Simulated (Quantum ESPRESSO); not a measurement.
# Fe3Ge: orders under volume, part 2 of 2

Wanted: the trend of the moments of Fe3Ge with volume.

Quantum ESPRESSO 7.5; PBE; plane waves with GBRV 1.5 PBE potentials, no spin-orbit coupling.

So far, absolute magnetization (μB): step 2 (volume 0.92, ferro ++++++) 13.2; step 3 (volume 0.92, antiferro +++---) 10.9.

**5. Volume 1.08, ferro ++++++**

Contents of pw.in:

```
&CONTROL
  calculation = 'scf'
  prefix = 'pwscf'
  outdir = './tmp'
  pseudo_dir = './pseudo'
  disk_io = 'nowf'
  tprnfor = .true.
  tstress = .true.
/
&SYSTEM
  ibrav = 0
  celldm(1) = 8
  nat = 8
  ntyp = 2
  ecutwfc = 40
  ecutrho = 280
  nbnd = 85
  occupations = 'smearing'
  smearing = 'fd'
  degauss = 0.00367493
  nspin = 2
  starting_magnetization(1) = 0.175
  starting_magnetization(2) = 0
/
&ELECTRONS
  conv_thr = 1.6d-08
  electron_maxstep = 150
  mixing_beta = 0.3
/
ATOMIC_SPECIES
Fe     55.8450 fe_pbe_v1.5.uspp.F.UPF
Ge     72.6300 ge_pbe_v1.4.uspp.F.UPF
CELL_PARAMETERS alat
   1.2527276524178    0.0000000000000    0.0000000000000
  -0.6263638262089    1.0848939710274    0.0000000000000
   0.0000000000000    0.0000000000000    1.0232184462196
ATOMIC_POSITIONS crystal
Fe      0.8390000000    0.6780000000    0.2500000000
Fe      0.1610000000    0.8390000000    0.7500000000
Fe      0.3220000000    0.1610000000    0.2500000000
Fe      0.1610000000    0.3220000000    0.7500000000
Fe      0.8390000000    0.1610000000    0.2500000000
Fe      0.6780000000    0.8390000000    0.7500000000
Ge      0.3333333333    0.6666666667    0.2500000000
Ge      0.6666666667    0.3333333333    0.7500000000
K_POINTS automatic
6 6 6 0 0 0
```

Command:

```sh
> OMP_NUM_THREADS=1 mpirun -n 4 pw.x -nk 4 -in pw.in > pw.out
```

The program printed:

```text
     [... lines left out ...]
Program PWSCF v.7.5 starts
     [... lines left out ...]
     number of atoms/cell      =            8
     [... lines left out ...]
     number of electrons       =       124.00
     number of Kohn-Sham states=           85
     kinetic-energy cutoff     =      40.0000  Ry
     charge density cutoff     =     280.0000  Ry
     scf convergence threshold =      1.6E-08
     [... lines left out ...]
     24 Sym. Ops., with inversion, found (12 have fractional translation)
     [... lines left out ...]
     number of k points=    28  Fermi-Dirac smearing, width (Ry)=  0.0037
     [... lines left out ...]
     iteration # 13     ecut=    40.00 Ry     beta= 0.30
     [... lines left out ...]
     Magnetic moment per site  (integrated on atomic sphere of radius R)
     atom   1 (R=0.250)  charge= 14.5340  magn=  2.4362
     atom   2 (R=0.250)  charge= 14.5340  magn=  2.4362
     atom   3 (R=0.250)  charge= 14.5340  magn=  2.4362
     atom   4 (R=0.250)  charge= 14.5340  magn=  2.4362
     atom   5 (R=0.250)  charge= 14.5340  magn=  2.4362
     atom   6 (R=0.250)  charge= 14.5340  magn=  2.4362
     atom   7 (R=0.258)  charge= 12.2727  magn= -0.1224
     atom   8 (R=0.258)  charge= 12.2727  magn= -0.1224
     [... lines left out ...]
     the Fermi energy is    16.0090 ev
!    total energy              =   -1929.40810483 Ry
     estimated scf accuracy    <          3.1E-09 Ry
     smearing contrib. (-TS)   =      -0.00363430 Ry
     [... lines left out ...]
     total magnetization       =    14.17 Bohr mag/cell
     absolute magnetization    =    15.38 Bohr mag/cell
     convergence has been achieved in  13 iterations
     [... lines left out ...]
     Total force =     0.010730     Total SCF correction =     0.000497
     [... lines left out ...]
          total   stress  (Ry/bohr**3)                   (kbar)     P=     -113.72
     [... lines left out ...]
```

Wall time 2.1 min (4 MPI ranks of Arm Neoverse V1, shared host); peak memory 0.66 GiB.

This step gave:

* smearing term TS: 0.04945 eV
* pressure: -11.37 GPa
* magnetization: 14.17 μB
* absolute magnetization: 15.38 μB
* final state: ferromagnetic
* largest moment: 2.436 μB

**6. An input with a fault**

As a test, an input with a fault in it is run.

Edit pw.in of step 5 so:

```diff
@@ -11,3 +11,2 @@
   ibrav = 0
-  celldm(1) = 8
   nat = 8
@@ -25,4 +24,4 @@
 &ELECTRONS
-  conv_thr = 1.6d-08
-  electron_maxstep = 150
+  conv_thr = 8d-19
+  electron_maxstep = 100
   mixing_beta = 0.3
@@ -32,6 +31,6 @@
 Ge     72.6300 ge_pbe_v1.4.uspp.F.UPF
-CELL_PARAMETERS alat
-   1.2527276524178    0.0000000000000    0.0000000000000
-  -0.6263638262089    1.0848939710274    0.0000000000000
-   0.0000000000000    0.0000000000000    1.0232184462196
+CELL_PARAMETERS angstrom
+   5.1690000000    0.0000000000    0.0000000000
+  -2.5845000000    4.4764853122    0.0000000000
+   0.0000000000    0.0000000000    4.2220000000
 ATOMIC_POSITIONS crystal
```

The program printed:

```text
     [... lines left out ...]
Program PWSCF v.7.5 starts
     [... lines left out ...]
     number of atoms/cell      =            8
     [... lines left out ...]
     number of electrons       =       124.00
     number of Kohn-Sham states=           85
     kinetic-energy cutoff     =      40.0000  Ry
     charge density cutoff     =     280.0000  Ry
     scf convergence threshold =      8.0E-19
     [... lines left out ...]
     24 Sym. Ops., with inversion, found (12 have fractional translation)
     [... lines left out ...]
     number of k points=    28  Fermi-Dirac smearing, width (Ry)=  0.0037
     [... lines left out ...]
     iteration # 36     ecut=    40.00 Ry     beta= 0.30
     [... lines left out ...]
[key lines of the parts left out:]
total energy              =   -1929.43315018 Ry
total magnetization       =    13.19 Bohr mag/cell
```

Run time: 4 min. Hardware: 4 MPI ranks; peak memory 0.74 GiB.

Residual by cycle:

cycle, log10 residual and a bar from the least value:
```
        1        2.0 ##############################
        4       -0.7 #########################
        7       -3.0 #####################
       10       -5.9 ###############
       13       -7.7 ############
       16      -10.6 #######
       20      -12.6 ###
       23      -13.7 #
       26      -14.3 
       29      -13.8 #
       32      -13.8 #
       35      -13.7 #
```

The run was cut off at its time limit.

After 35 cycles the residual stands at 1.9e-14.

The fault put into the input: a threshold that can't be met.

**7. The series**

The runs not shown differ from these in the moved quantity alone.

States, by row:

| volume | ferro ++++++ | antiferro +++--- | no spin polarisation |
| --- | --- | --- | --- |
| 0.92 | ferromagnetic | antiferromagnetic | non-magnetic |
| 0.96 | ferromagnetic | antiferromagnetic | non-magnetic |
| 1 | ferromagnetic | antiferromagnetic | non-magnetic |
| 1.04 | ferromagnetic | antiferromagnetic | non-magnetic |
| 1.08 | ferromagnetic | antiferromagnetic | non-magnetic |

Largest site moment against volume:

| volume (factor) | ferro ++++++ (μB) | antiferro +++--- (μB) |
| --- | --- | --- |
| 0.9200 | 2.09 | 1.78 |
| 0.9600 | 2.18 | 1.96 |
| 1.0000 | 2.26 | 2.12 |
| 1.0400 | 2.34 | 2.26 |
| 1.0800 | 2.44 | 2.37 |

Table of energy less that of the parallel start by volume; values in meV a seeded atom:

```
volume (factor)  antiferro +++---  no spin polarisation
         0.9200               139                   289
         0.9600               151                   349
         1.0000               158                   408
         1.0400               160                   467
         1.0800               161                   527
```

Table of energy over the lowest by volume; values in meV an atom:

| volume (factor) | ferro ++++++ | antiferro +++--- | no spin polarisation |
| --- | --- | --- | --- |
| 0.9200 | 34.7 | 139 | 251 |
| 0.9600 | 5.09 | 118 | 266 |
| 1.0000 | 0 | 118 | 306 |
| 1.0400 | 14.1 | 134 | 364 |
| 1.0800 | 42.6 | 164 | 437 |

**8. What came out**

| Property | Result |
| --- | --- |
| moment, parallel start | 2.09 to 2.44 μB |
| states met from these starts | antiferromagnetic and ferromagnetic |

**Reading.** The moment of the parallel start goes from 2.09 μB at 0.92 to 2.44 μB at 1.08. The net moment of the cell goes from 12.3 to 14.2 μB. The radius of the spheres follows the nearest distance, so part of the change of the site moments is the spheres'. The largest moment of the start antiferro +++--- lies between 1.78 and 2.37 μB. The start antiferro +++--- lies over the parallel one at every finished point, by 139 to 161 meV a seeded atom.

[Logs and program files are shortened in this print: banners, set-up blocks, solver, clock and traceback lines can be left out without a mark of their own.]

[Logs are printed without paths, hosts, clocks, repeated set-up lines and the standing remarks that a program may print on its own settings, such as how far it seeks lower states.]

[Hosts, paths, dates, database ids (printed as entryN), source tags and the programs' standing remarks are cut or masked in the printed files.]

[Where a cell is said to come from a database of computed structures, the database is the Materials Project.]
